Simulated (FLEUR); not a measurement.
**NdZn: parallel and opposed starts**

Does NdZn prefer parallel or opposed moments?

Method: PBE with U = 6 eV on Nd f; all-electron FLAPW, Dirac cores, scalar-relativistic bands, in FLEUR MaX-R8.1.

### Step 1. The structure

It takes space group Pm-3m (No. 221, cubic). Conventional cell: a = 3.657 Å, b = 3.657 Å, c = 3.657 Å, α = 90.00°, β = 90.00°, γ = 90.00°. Nd has 8 Zn at 3.17 Å nearest. Nearest to Zn lie 8 Nd at 3.17 Å. Farther neighbours are not listed.

### Step 2. Run 1 (ferro +)

The parallel start is the test of whether parallel moments hold. A Hubbard U acts on the open shell, since semilocal functionals spread its electrons too much.

The file n_mmp_mat seeds the f occupations with whole cubic orbitals by Hund's first rule, so that the U acts from the first pass. inpgen writes inp.xml from crystal.txt; cutoffs, mixing, functional, smearing and local orbitals are then set in the file. The k list default-1 (kpts.xml, not shown) is a Γ-centred 6×6×6 mesh; where the ranks do not divide the number of points, some are split in two of half the weight.

The input, inp.xml:

```
<?xml version="1.0" encoding="UTF-8" standalone="no"?>
<fleurInput fleurInputVersion="0.39">
   <comment>
      NdZn
   </comment>
   <calculationSetup>
      <cutoffs Kmax="3.6" Gmax="10.8" GmaxXC="10.8" numbands="0"/>
      <scfLoop itmax="130" minDistance="0.0001" maxIterBroyd="15" imix="Anderson" alpha="0.05" precondParam="0.0" spinf="2.0" sdNocoIR="T"/>
      <coreElectrons ctail="T" frcor="F" kcrel="0" coretail_lmax="0"/>
      <xcFunctional name="pbe" relativisticCorrections="F"/>
      <magnetism jspins="2"/>
      <soc l_soc="F" theta="0.0" phi="0.0" spav="F"/>
      <expertModes spex="0" secvar="F"/>
      <geometryOptimization l_f="F" forcealpha="1.0" forcemix="BFGS" epsdisp="0.00001" epsforce="0.00001"/>
      <ldaU l_linMix="F" mixParam="0.05" spinf="1.0"/>
   </calculationSetup>
   <cell>
      <bzIntegration valenceElectrons="26.0" mode="hist" fermiSmearingEnergy="0.00183747">
         <kPointListSelection listName="default-1"/>
         <xi:include xmlns:xi="http://www.w3.org/2001/XInclude" href="kpts.xml"> </xi:include>
      </bzIntegration>
      <xi:include xmlns:xi="http://www.w3.org/2001/XInclude" href="sym.xml"> </xi:include>
      <bulkLattice scale="1.0">
         <bravaisMatrix>
            <row-1>    6.9107284376621996     0.0000000000000000     0.0000000000000000</row-1>
            <row-2>    0.0000000000000000     6.9107284376621996     0.0000000000000000</row-2>
            <row-3>    0.0000000000000000     0.0000000000000000     6.9107284376621996</row-3>
         </bravaisMatrix>
      </bulkLattice>
   </cell>
   <atomSpecies>
      <species name="Neodymium 3.000" element="Nd" atomicNumber="60">
         <mtSphere radius="2.8" gridPoints="925" logIncrement="0.014"/>
         <atomicCutoffs lmax="10" lnonsphr="8"/>
         <electronConfig flipSpins="F">
            <coreConfig>(1s1/2) (2s1/2) (2p1/2) (2p3/2) (3s1/2) (3p1/2) (3p3/2) (4s1/2) (3d3/2) (3d5/2) (4p1/2) (4p3/2) (4d3/2) (4d5/2)</coreConfig>
            <valenceConfig>(5s1/2) (5p1/2) (5p3/2) (6s1/2) (4f5/2) (4f7/2)</valenceConfig>
            <stateOccupation state="(4f5/2)" spinUp="1.2142857142857" spinDown="0.5"/>
            <stateOccupation state="(4f7/2)" spinUp="2.2857142857143" spinDown="0.0"/>
         </electronConfig>
         <energyParameters s="6" p="6" d="5" f="4"/>
         <ldaU l="3" U="6.0" J="0.0" l_amf="F"/>
         <lo type="SCLO" l="0" n="5" eDeriv="0"/>
         <lo type="SCLO" l="1" n="5" eDeriv="0"/>
      </species>
      <species name="Zinc (Zn)" element="Zn" atomicNumber="30">
         <mtSphere radius="2.8" gridPoints="925" logIncrement="0.014"/>
         <atomicCutoffs lmax="10" lnonsphr="8"/>
         <electronConfig flipSpins="F">
            <coreConfig>(1s1/2) (2s1/2) (2p1/2) (2p3/2) (3s1/2) (3p1/2) (3p3/2)</coreConfig>
            <valenceConfig>(4s1/2) (3d3/2) (3d5/2)</valenceConfig>
         </electronConfig>
         <energyParameters s="4" p="4" d="3" f="4"/>
      </species>
   </atomSpecies>
   <atomGroups>
      <atomGroup species="Neodymium 3.000">
         <relPos label="                   1">.0000000000 .0000000000 .0000000000</relPos>
         <force calculate="T" relaxXYZ="TTT"/>
      </atomGroup>
      <atomGroup species="Zinc (Zn)">
         <relPos label="                   2">1.000/2.000 1.000/2.000 1.000/2.000</relPos>
         <force calculate="T" relaxXYZ="TTT"/>
      </atomGroup>
   </atomGroups>
   <output dos="F" band="F" slice="F">
      <bandDOS minEnergy="-.5*Htr" maxEnergy="0.5*Htr" sigma="0.015" storeEVData="T"/>
      <plotting iplot="0" polar="F">
         <plot TwoD="T" vec1="  1.0  0.0  0.0" vec2="  0.0  1.0  0.0" vec3="  0.0  0.0  1.0" zero="  0.0  0.0  0.0" file="plot"/>
      </plotting>
      <moessbauerParams electricFieldGradient="F" isomerShift="F" coreHyperfine="F" valenceHyperfine="F"/>
   </output>
</fleurInput>
```

The input, crystal.txt:

```
NdZn
&input film=F cartesian=F /
3.65700000000  0.00000000000  0.00000000000
0.00000000000  3.65700000000  0.00000000000
0.00000000000  0.00000000000  3.65700000000
1.8897261246
1.0 1.0 1.0

2
60 0.00000000000  0.00000000000  0.00000000000 : 3.000
30 0.50000000000  0.50000000000  0.50000000000

&kpt div1=6 div2=6 div3=6 gamma=T /
```

The run is started by

```console
OMP_NUM_THREADS=1 inpgen -f crystal.txt > inpgen.log  # inp.xml is then edited as shown
OMP_NUM_THREADS=1 mpirun -n 4 fleur_MPI > fleur.log
```

Output:

```text
Welcome to FLEUR        (www.flapw.de)
      MaX-Release 8.1          (www.max-centre.eu)

 ========== k-point set info ==========
 Selected k-point list: default-1
 k-point list type: mesh
 6 x 6 x 6
 Number of k points: 20

 ------------Calculation Setup---------------------------
 Number of MPI-tasks      :            4
 Number of PE/node        :            4
 Number of OMP-threads    :            1
 k-points in parallel     :            4
 pe's per k-point         :            1
 No of k-point loops      :            5
 Eigenvalue solver        :       lapack
 Number of basis functions:          292
 Approximate size of matrices (H+S) per k-point:         0.001 GB
 --------------------------------------------------------
 Iteration:     1   Distance:      34.24964841 me/bohr^3
 Iteration:     2   Distance:      31.90052219 me/bohr^3
 Iteration:     3   Distance:      28.43766620 me/bohr^3
 Iteration:     4   Distance:      40.84438745 me/bohr^3
 Iteration:     5   Distance:      38.05876645 me/bohr^3
 Iteration:     6   Distance:       9.70622558 me/bohr^3
 Iteration:     7   Distance:       1.83550191 me/bohr^3
 Iteration:     8   Distance:       1.64589537 me/bohr^3
 Iteration:     9   Distance:       1.35585299 me/bohr^3
 Iteration:    10   Distance:       1.24485766 me/bohr^3
 Iteration:    11   Distance:       1.20013977 me/bohr^3
 Iteration:    12   Distance:       1.16235541 me/bohr^3
 Iteration:    13   Distance:       1.08136198 me/bohr^3
 Iteration:    14   Distance:       1.02097401 me/bohr^3
 Iteration:    15   Distance:       0.97520248 me/bohr^3
 Iteration:    16   Distance:       0.90417146 me/bohr^3
 Iteration:    17   Distance:       0.67932930 me/bohr^3
 Iteration:    18   Distance:       0.23279539 me/bohr^3
 Iteration:    19   Distance:       0.20928985 me/bohr^3
 Iteration:    20   Distance:       0.05779916 me/bohr^3
 Iteration:    21   Distance:       0.01141826 me/bohr^3
 Iteration:    22   Distance:       0.01433345 me/bohr^3
 Iteration:    23   Distance:       0.00542939 me/bohr^3
 Iteration:    24   Distance:       0.00187783 me/bohr^3
 Iteration:    25   Distance:       0.00251477 me/bohr^3
 Iteration:    26   Distance:       0.00021076 me/bohr^3
 Iteration:    27   Distance:       0.00019048 me/bohr^3
 Iteration:    28   Distance:       0.00004056 me/bohr^3

 ********************************************************************
 Run finished successfully
 Stop message:
   all done
 ********************************************************************

--- out.xml (last complete iteration) ---
<iteration numberForCurrentRun="   28" overallNumber="   28">
         [... left out ...]
         <bandgap value="0.0673149730" units="eV"/>
         <sumValenceSingleParticleEnergies value="-2.4832185728" units="Htr"/>
         <FermiEnergy value="0.3079559631" units="Htr"/>
         <valenceDensity>
            <mtCharges spin="1">
               <mtCharge atomType="1" total="7.5677306" s="1.0685116" p="2.9103742" d="0.6076150" f="2.9799823"/>
               <mtCharge atomType="2" total="5.8560699" s="0.5061085" p="0.3805251" d="4.9583845" f="0.0080149"/>
            </mtCharges>
            <mtCharges spin="2">
               <mtCharge atomType="1" total="4.2732479" s="1.0603837" p="2.8857740" d="0.3052873" f="0.0207022"/>
               <mtCharge atomType="2" total="5.8219383" s="0.5278512" p="0.3486584" d="4.9396495" f="0.0040278"/>
            </mtCharges>
            <spinDependentCharge spin="1" total="14.8109022" interstitial="1.3871017" mtSpheres="13.4238005"/>
            <spinDependentCharge spin="2" total="11.1890978" interstitial="1.0939116" mtSpheres="10.0951862"/>
            <totalCharge value="26.0000000000"/>
         </valenceDensity>
         [... left out ...]
         <allElectronCharges>
            <spinDependentCharge spin="1" total="46.8109022" interstitial="1.3872411" mtSpheres="45.4236611"/>
            <spinDependentCharge spin="2" total="43.1890978" interstitial="1.0940534" mtSpheres="42.0950444"/>
            <totalCharge value="89.9999999779"/>
         </allElectronCharges>
         <magneticMomentsInMTSpheres units="muBohr">
            <globalMagMoment atomType="1" vec="0.00000   0.00000   3.29448"/>
            <localMagMoment atomType="1" vec="0.00000   0.00000   3.29448"/>
            <globalMagMoment atomType="2" vec="0.00000   0.00000   0.03413"/>
            <localMagMoment atomType="2" vec="0.00000   0.00000   0.03413"/>
         </magneticMomentsInMTSpheres>
         <moessbauerParams unitsHFF="kG" unitsIS="e/bohr^3" unitsEFG="Htr/bohr^2">
         </moessbauerParams>
         <totalEnergy value="   -11426.1823526716" units="Htr">
            <sumOfEigenvalues value="    -6968.6050605651">
               <coreElectrons value="-6966.1218419923"/>
               <valenceElectrons value="-2.4832185728"/>
            </sumOfEigenvalues>
            <densityCoulombPotentialIntegral value="-18799.1079739184"/>
            <densityEffectivePotentialIntegral value="-19183.7998559355"/>
            <chargeDenXCDenIntegral value="-294.8170868602"/>
            <FockExchangeEnergyValence value="0.0000000000"/>
            <FockExchangeEnergyCore value="0.0000000000"/>
            <atomTypeDependentContributions atomType="1">
               <electronNucleiInteractionDifferentMTs value="11744.3569825998"/>
               <MadelungTerm value="-30.1159608985"/>
            </atomTypeDependentContributions>
            <atomTypeDependentContributions atomType="2">
               <electronNucleiInteractionDifferentMTs value="2165.8843977916"/>
               <MadelungTerm value="-6.9724386888"/>
            </atomTypeDependentContributions>
            <dftUCorrection value="-0.3237057560"/>
            <tkbTimesEntropy value="0.0004176706"/>
            <freeEnergy value="-11426.1827703423"/>
            <extrapolationTo0K value="-11426.1825615069"/>
         </totalEnergy>
         <ldaUDensityMatrix>
            <densityMatrixFor spin="1" atomType="1" uIndex="1" l="3" U="6.00000000" J="0.00000000">
               (+0.37281,+0.00000) (+0.00000,+0.00000) (+0.00000,+0.00000) (+0.00000,+0.00000) (-0.47752,+0.00000) (+0.00000,+0.00000) (+0.00000,+0.00000)
               (+0.00000,+0.00000) (+0.49632,+0.00000) (+0.00000,+0.00000) (+0.00000,+0.00000) (+0.00000,+0.00000) (+0.49297,+0.00000) (+0.00000,+0.00000)
               (+0.00000,+0.00000) (+0.00000,+0.00000) (+0.61940,+0.00000) (+0.00000,+0.00000) (+0.00000,+0.00000) (+0.00000,+0.00000) (-0.47752,+0.00000)
               (+0.00000,+0.00000) (+0.00000,+0.00000) (+0.00000,+0.00000) (+0.00293,+0.00000) (+0.00000,+0.00000) (+0.00000,+0.00000) (+0.00000,+0.00000)
               (-0.47752,+0.00000) (+0.00000,+0.00000) (+0.00000,+0.00000) (+0.00000,+0.00000) (+0.61940,+0.00000) (+0.00000,+0.00000) (+0.00000,+0.00000)
               (+0.00000,+0.00000) (+0.49297,+0.00000) (+0.00000,+0.00000) (+0.00000,+0.00000) (+0.00000,+0.00000) (+0.49632,+0.00000) (+0.00000,+0.00000)
               (+0.00000,+0.00000) (+0.00000,+0.00000) (-0.47752,+0.00000) (+0.00000,+0.00000) (+0.00000,+0.00000) (+0.00000,+0.00000) (+0.37281,+0.00000)
            </densityMatrixFor>
            <densityMatrixFor spin="2" atomType="1" uIndex="1" l="3" U="6.00000000" J="0.00000000">
               (+0.00271,+0.00000) (+0.00000,+0.00000) (+0.00000,+0.00000) (+0.00000,+0.00000) (-0.00095,+0.00000) (+0.00000,+0.00000) (+0.00000,+0.00000)
               (+0.00000,+0.00000) (+0.00346,+0.00000) (+0.00000,+0.00000) (+0.00000,+0.00000) (+0.00000,+0.00000) (+0.00047,+0.00000) (+0.00000,+0.00000)
               (+0.00000,+0.00000) (+0.00000,+0.00000) (+0.00320,+0.00000) (+0.00000,+0.00000) (+0.00000,+0.00000) (+0.00000,+0.00000) (-0.00095,+0.00000)
               (+0.00000,+0.00000) (+0.00000,+0.00000) (+0.00000,+0.00000) (+0.00197,+0.00000) (+0.00000,+0.00000) (+0.00000,+0.00000) (+0.00000,+0.00000)
               (-0.00095,+0.00000) (+0.00000,+0.00000) (+0.00000,+0.00000) (+0.00000,+0.00000) (+0.00320,+0.00000) (+0.00000,+0.00000) (+0.00000,+0.00000)
               (+0.00000,+0.00000) (+0.00047,+0.00000) (+0.00000,+0.00000) (+0.00000,+0.00000) (+0.00000,+0.00000) (+0.00346,+0.00000) (+0.00000,+0.00000)
               (+0.00000,+0.00000) (+0.00000,+0.00000) (-0.00095,+0.00000) (+0.00000,+0.00000) (+0.00000,+0.00000) (+0.00000,+0.00000) (+0.00271,+0.00000)
            </densityMatrixFor>
         </ldaUDensityMatrix>
         <ldaUDensityMatrixConvergence>
            <distance spin="1" distance="0.000001"/>
            <distance spin="2" distance="0.000000"/>
         </ldaUDensityMatrixConvergence>
         <densityConvergence units="me/bohr^3">
            <chargeDensity spin="1" distance="0.0000232107"/>
            <chargeDensity spin="2" distance="0.0000296460"/>
            <overallChargeDensity distance="0.0000345015"/>
            <spinDensity distance="0.0000405572"/>
         </densityConvergence>
      </iteration>
```

Run time: 14 s. Hardware: 4 MPI ranks of Intel Xeon 6975P-C (Granite Rapids), shared host; peak memory 0.28 GiB; 55 s of CPU time.

This step gave:

```yaml
free_energy: -310922.2727 eV
program_s_band_gap_on_this_mesh_in_a_metal_only_a_level_spacing: 0.06731 eV
magnetization: 3.622 μB
final_state: ferromagnetic
largest_moment: 3.294 μB
```

After 28 cycles the largest moment stands at 3.29 μB.

[end of part 1 of 3]

[Logs and program files are shortened in this print: banners, set-up blocks, solver, clock and traceback lines can be left out without a mark of their own.]

[Logs are printed without paths, hosts, clocks, repeated set-up lines and the standing remarks that a program may print on its own settings, such as how far it seeks lower states.]

[Hosts, paths, dates, database ids (printed as entryN), source tags and the programs' standing remarks are cut or masked in the printed files.]

[Where a cell is said to come from a database of computed structures, the database is the Materials Project.]
